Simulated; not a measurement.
# P_O in SrO (Fm-3m), charge +1, part 2 of 2

How does the lattice of SrO (Fm-3m) respond to P_O at charge +1, and which states lie at the filling edge? The model is a cell of 54 host atoms with 1 O taken out and 1 P put in.

Plane-wave PAW DFT, r2SCAN; relaxation and single points of a defect supercell at fixed charge in a uniform background.

So far: Starting point; Relaxation, r2SCAN.

**3. Single point**

Level of this step: plane-wave PAW DFT, r2SCAN; single point of a charged defect supercell on the structure relaxed with r2SCAN; PAW set soft_1.

Defect states can disperse in a cell of this size, so the energy is taken again at a 2×2×2 shifted mesh, on the relaxed structure. This run also reports how far each state near the gap is spread.

The sampling is now a 2×2×2 shifted mesh.

The input, qp1.point/input.yaml:

```yaml
crystal:
  checkpoint: "../qp1.relax_smeared.run"
  host: checkpoint
total_charge: 1
basis:
  ecutwfc: 500
  xc_grid: 2
hamiltonian:
  xc: r2scan
  pseudopotentials: { kind: paw, paw: { folder: soft_1 } }
kpoints:
  mp_grid: { grid: [2, 2, 2], shift: [0.5, 0.5, 0.5] }
scf:
  occupations: { method: fermi_dirac, width: 0.01 }
  max_iter: 100
output:
  forces: true
  eigenvalues: true
  charged_corrections:
    epsilon: 3.86
    static_epsilon: 21.43
    defect_position: [0.666667, 0.666667, 0.333333]
  eigenstates: { localisation: true }
  populations: true
  band_densities: [{ bands: [v1, v1] }, { bands: [c1, c1] }]
  write_density: true
  write_potential: true
  volumetric_format: npy
checkpoint:
  read: "../qp1.relax_smeared.run"
  write: "../qp1.point.run"
  compress: false
  write_wavefunctions: false
  write_every: 100000
```

Started as:

```sh
> dft run input.yaml --threads 4 --pin off --max-ram 15073MiB --backend cpu --events-out ev --progress --plain --runs-dir out
```

Numbers of over 12 decimals in the logs are rounded to 6 here.

The program printed:

```text
[...]
crystal.checkpoint: the structure is that of <dir>, a `relax` run, at its step 7: its result, under r2scan at a charge of 1 e; 54 atoms read, 0 with a starting moment; crystal.structure_sha256 for this input is
[...]
Crystal: 54 atoms, lattice volume = 927.516 Å³
Basis set: ecut = 500 eV, 23505 PW (Γ), exchange–correlation on 160×160×160 points (8 copies of the dense FFT grid, shifted against one another)
Bands: 269, of which v1, the nominal top of the filled ones, is band 215 counted from 1 (214 counted from 0)
Symmetry: 1 space group operations
[...]
k-points: 4 of 8 (time reversal used)
[...]
SCF iter  12: F=-111625.249534 eV  HF=-111625.249534 eV  |F-HF|=7.36e-9  |Δ(HF+E_count)|=   1.43e-8  Δρ=1.65e-6  dr2=2.13e-8  dr2_τ=1.28e-9  ethr=2.33e-11  ⟨swp⟩=19.2  Hψ=10299  notcnv=0
SCF 1 converged in 12 iterations: F = -111625.249534 eV  dr2 = 2.13e-8
[...]
SCF converged after 12 iterations
Free energy (F): -111625.249534 eV
[...]
Internal energy: -111625.226250 eV  (E = F + TS)
E sigma→0 (E₀):  -111625.237892 eV
Entropy (-TS):   -0.023285 eV (-0.431 meV/atom)
Fermi energy:    8.034329 eV
[...]
--- Forces (eV/Å), atoms counted from 1 ---
  atom   1  Sr    -0.00013168    -0.00195395     0.00795221
  atom   2  O     -0.00189489     0.00711749    -0.00753996
  [... 11 atoms left out ...]
  atom  14  O     -0.00280140     0.00608443     0.00390140
  [... 7 atoms left out ...]
  atom  22  O      0.00226021    -0.00564488    -0.00592636
  [... 4 atoms left out ...]
  atom  27  Sr     0.00747440     0.03418968    -0.00686631
  [... 3 atoms left out ...]
  atom  31  Sr     0.00832296    -0.00641509     0.03455685
  [... 1 atom left out ...]
  atom  33  Sr     0.00910403    -0.00714078    -0.00633690
  [... 4 atoms left out ...]
  atom  38  O     -0.00008078    -0.00627166     0.00599016
  [... 4 atoms left out ...]
  atom  43  Sr    -0.00621996     0.00723041     0.00675943
  [... 1 atom left out ...]
  atom  45  Sr    -0.00753417     0.00792047    -0.03348721
  [... 3 atoms left out ...]
  atom  49  Sr    -0.00693848    -0.03408621     0.00645675
  [... 2 atoms left out ...]
  atom  52  P     -0.00072509     0.00128503     0.00107029
  [... 2 atoms left out ...]
  max |Σ_I F_I| component: 7.91e-3 eV/Å
--- Charged-cell corrections in eV (Makov–Payne, q = +1.000 e, ε = 3.860 of the electrons, 21.430 with the ions) ---
[...]
E_corr1          = +0.552417  (monopole, q²α_M/2εL)
  F Makov-Payne    = n/a  (the rows are of the electrons' constant alone; dft place-levels tells what screens the charge)
[...]
--- Band table (eV) ---
[...]
[... further k-points left out ...]
--- Löwdin populations: 54 sites ---
  site symbol       q [e]
     0     Sr      8.3274
     1      O      7.3551
  [... 11 atoms left out ...]
    13      O      7.3493
  [... 7 atoms left out ...]
    21      O      7.3492
  [... 4 atoms left out ...]
    26     Sr      8.3278
  [... 3 atoms left out ...]
    30     Sr      8.3278
  [... 1 atom left out ...]
    32     Sr      8.3278
  [... 4 atoms left out ...]
    37      O      7.3479
  [... 4 atoms left out ...]
    42     Sr      8.3278
  [... 1 atom left out ...]
    44     Sr      8.3278
  [... 3 atoms left out ...]
    48     Sr      8.3278
  [... 2 atoms left out ...]
    51      P      6.1192
  [... 2 atoms left out ...]
  spilling = 0.017877 (of n_electrons = 430.000000)
--- Band densities, each state counted as filled ---
  window                                       electrons  max residual (eV)  cut levels
  bands: [v1, v1]                               2.000000             2.2e-8           0
  bands: [c1, c1]                               2.000000             2.7e-8           0
```

It took 2.9 min on 4 threads of Intel Xeon Platinum 8175M at 2.50GHz (Skylake/Cascade Lake), shared host; peak memory 5.6 GiB.

In the SCF lines HF is the Harris–Foulkes energy and dr2 the Hartree energy of the density residual, in eV; the loop may stop once dr2 is under the threshold and the program's other checks hold. Hψ counts applications of the Hamiltonian.

Under r2SCAN at a 2×2×2 shifted mesh the largest force component on this structure is 0.03 eV/Å.

From eigenstates.tsv, first k-point; energies on the run's zero. The participation number counts the atoms that a state is spread over, of 54; bands count from 0.

| spin | band | energy (eV) | occupation | participation | largest share on | share |
| --- | --- | --- | --- | --- | --- | --- |
| both | 208 | 7.482 | 2.00 | 16.6 | O4 | 0.09 |
| both | 209 | 7.487 | 2.00 | 17.8 | O42 | 0.10 |
| both | 210 | 7.487 | 2.00 | 18.2 | O6 | 0.09 |
| both | 211 | 7.564 | 2.00 | 17.4 | O42 | 0.08 |
| both | 212 | 7.564 | 2.00 | 17.4 | O6 | 0.08 |
| both | 213 | 8.015 | 1.74 | 3.5 | P52 | 0.52 |
| both | 214 | 8.061 | 0.13 | 3.7 | P52 | 0.50 |
| both | 215 | 8.062 | 0.12 | 3.7 | P52 | 0.50 |
| both | 216 | 11.832 | 0.00 | 48.9 | Sr43 | 0.03 |
| both | 217 | 11.833 | 0.00 | 49.0 | Sr31 | 0.03 |
| both | 218 | 11.919 | 0.00 | 46.5 | P52 | 0.04 |

Löwdin populations of the atoms near the centre, and their excess over far atoms of the same element, which can also hold differences between inequivalent host sites (the log counts sites from 0):

| atom | distance from the centre (Å) | electrons | excess |
| --- | --- | --- | --- |
| P52 | 0.01 | 6.119 | - |
| Sr49 | 2.80 | 8.328 | 0.001 |
| Sr31 | 2.80 | 8.328 | 0.001 |
| Sr43 | 2.81 | 8.328 | 0.001 |
| Sr33 | 2.81 | 8.328 | 0.001 |
| Sr45 | 2.81 | 8.328 | 0.001 |
| Sr27 | 2.81 | 8.328 | 0.001 |
| O38 | 3.66 | 7.348 | -0.016 |

Valence density in the ac plane at fractional y = 0.667, through the centre, with atoms of O and P within 0.45 Å of it. It is the smooth field of the valence electrons, not physical close to the nuclei.

Ten steps, logarithmic in the rise over the least value, from '0' (0.0 e/Å³) to '9' (7.0 e/Å³), each cell a mean:
```
9863100147997420013689852000258
6653100013565420001356642100024
2332100001233210000012321000001
0010000000000000000000010000000
0000000111100000011110000001111
3100001344321000124443100002344
7420002468753100135786410002478
9852001369986300025899741001479
9863100147997410013689852000258
6653100013565320001246642100024
2322100000122210000012221000001
0000000000000000001000000000000
0000000111000000122221000000111
3100001344320001234443210001344
7521002468753101234444421002468
9852001369985200134423442101479
9863100247997410024443443100257
5653100013565310002344443200024
2332100001223210000123332100001
0010000000001000000001111100000
0000000111000000011110000000111
3100001344321000123432100001344
7520001467753100135776310002467
9852001369986310025899631001479
```
Columns run along a (10.9 Å), rows up along c (10.9 Å). Atoms in or near the plane, at fractional coordinates: O at (0.00, 0.00), O at (0.00, 0.33), O at (0.00, 0.67), O at (0.33, 0.00), O at (0.33, 0.33), O at (0.33, 0.67), O at (0.67, 0.00), P at (0.67, 0.33), O at (0.67, 0.67).

Electrostatic potential energy in the ac plane at fractional y = 0.667, through the centre, with atoms of O and P within 0.45 Å of it. With pseudopotentials it is smooth inside the atoms' cores, unlike the true potential.

Ten even steps from '_' (-30 eV) to '@' (13 eV), each cell a mean:
```
__..**@@@@@@@@@@@@++....==@@@@@@@@@@@@**..__::%%@@@@@@@@@@%%--
##**%%@@@@@@@@@@@@@@%%**##@@@@@@@@@@@@@@%%****@@@@@@@@@@@@@@@@
@@@@@@@@@@@@@@@@@@@@@@@@@@@@@@@@@@@@@@@@@@@@@@@@@@@@@@@@@@@@@@
@@@@@@@@@@@@@@@@@@@@@@@@@@@@@@@@@@@@@@@@@@@@@@@@@@@@@@@@@@@@@@
@@@@@@@@@@@@@@@@@@@@@@@@@@@@@@@@@@@@@@@@@@@@@@@@@@@@@@@@@@@@@@
@@@@@@@@@@@@@@@@@@@@@@@@@@@@@@@@@@@@@@@@@@@@@@@@@@@@@@@@@@@@@@
++@@@@@@@@@@@@@@**::==##@@@@@@@@@@@@%%----**@@@@@@@@@@@@@@++--
__--%%@@@@@@@@@@**____..##@@@@@@@@@@%%::____++@@@@@@@@@@@@==__
__..**@@@@@@@@@@@@++....==@@@@@@@@@@@@##::__::%%@@@@@@@@@@%%--
##**%%@@@@@@@@@@@@@@%%**%%@@@@@@@@@@@@@@@@####@@@@@@@@@@@@@@@@
@@@@@@@@@@@@@@@@@@@@@@@@@@@@@@@@@@@@@@@@@@@@@@@@@@@@@@@@@@@@@@
@@@@@@@@@@@@@@@@@@@@@@@@@@@@@@@@@@@@@@@@@@@@@@@@@@@@@@@@@@@@@@
@@@@@@@@@@@@@@@@@@@@@@@@@@@@@@@@@@@@@@@@@@@@@@@@@@@@@@@@@@@@@@
@@@@@@@@@@@@@@@@@@@@@@@@@@@@@@@@@@%%##**##%%@@@@@@@@@@@@@@@@@@
++%%@@@@@@@@@@@@**--==%%@@@@@@@@@@%%--____::##@@@@@@@@@@@@++--
__--%%@@@@@@@@@@**____::##@@@@@@@@%%==______..##@@@@@@@@@@++__
__..**@@@@@@@@@@@@==....++@@@@@@@@@@##--______==%%@@@@@@@@%%==
##**%%@@@@@@@@@@@@@@%%**%%@@@@@@@@@@@@%%++::::++%%@@@@@@@@@@@@
@@@@@@@@@@@@@@@@@@@@@@@@@@@@@@@@@@@@@@@@@@%%%%%%@@@@@@@@@@@@@@
@@@@@@@@@@@@@@@@@@@@@@@@@@@@@@@@@@@@@@@@@@@@@@@@@@@@@@@@@@@@@@
@@@@@@@@@@@@@@@@@@@@@@@@@@@@@@@@@@@@@@@@@@@@@@@@@@@@@@@@@@@@@@
@@@@@@@@@@@@@@@@@@@@@@@@@@@@@@@@@@@@@@@@@@@@@@@@@@@@@@@@@@@@@@
++%%@@@@@@@@@@@@##--==##@@@@@@@@@@@@%%====##@@@@@@@@@@@@@@++--
__--%%@@@@@@@@@@**____..##@@@@@@@@@@%%::____++@@@@@@@@@@@@==__
```
Columns run along a (10.9 Å; values clipped at the 3rd and 97th percentile), rows up along c (10.9 Å). Atoms in or near the plane, at fractional coordinates: O at (0.00, 0.00), O at (0.00, 0.33), O at (0.00, 0.67), O at (0.33, 0.00), O at (0.33, 0.33), O at (0.33, 0.67), O at (0.67, 0.00), P at (0.67, 0.33), O at (0.67, 0.67).

From the caveats of place-levels on the r2SCAN run of this state at a 2×2×2 shifted mesh, each cut to its opening words:

- charge +1: its alignment with the host at atomic sites is doubtful: the cell is too small to show whether the defect's potential has decayed: take a larger one

**4. Summary of results**

```
charge                                                                 : +1
total moment                                                           : none, the run has no spin polarisation
energy over the lowest state of this charge, uncorrected               : 0.57 eV
energy gained in the first finished relaxation of this state as set up : 2.44 eV, from the randomly displaced start
largest displacement from the ideal sites                              : 0.23 Å
neighbours of P52                                                      : Sr 2.81, Sr 2.81, Sr 2.81, Sr 2.81, Sr 2.81, Sr 2.81 Å
correction by place-levels, image charge and alignment (r2SCAN)        : 0.25 eV
move of P52 off its site                                               : 0.00 Å
states at the filling edge                                             : filled in part
```

In words: At charge +1 the cell relaxes by 2.44 eV from its start (a figure that depends in part on that start) in its first finished relaxation; after the last one (r2SCAN) atoms stand up to 0.23 Å from the ideal sites. place-levels (r2SCAN) holds charge +1 at 2 μB (lowest) and 0 μB (0.56 eV over the lowest), and puts (+1/0) at 0.75 eV above the valence top, with a gap of 3.80 eV. Another run of this charge, with another spin or start, lies 0.57 eV lower under r2SCAN at a 2×2×2 shifted mesh, so this is not the ground state. The energy fell by 2.443 eV from the randomly displaced start; against the sites as typed, Sr49 ends farthest off, by 0.23 Å, once the mean shift is taken out. Under r2SCAN at a 2×2×2 shifted mesh, some levels at the filling edge are filled in part, under a smearing of 0.01 eV. Fixed occupations did not converge here, and a width of 0.01 eV did. What this leaves open: r2SCAN makes the gap too small and tends to spread out bound carriers.

[Logs are printed without paths, hosts, clocks, repeated set-up lines and the standing remarks that a program may print on its own settings, such as how far it seeks lower states.]

[Hosts, paths, dates, database ids (printed as entryN), source tags and the programs' standing remarks are cut or masked in the printed files.]

[A defect's name tells the site on which it was built; relaxed atoms can leave that site.]

[For some hosts the program warned that the k-mesh of the response run may be too coarse for force constants and the static dielectric constant; such warnings are not shown here.]
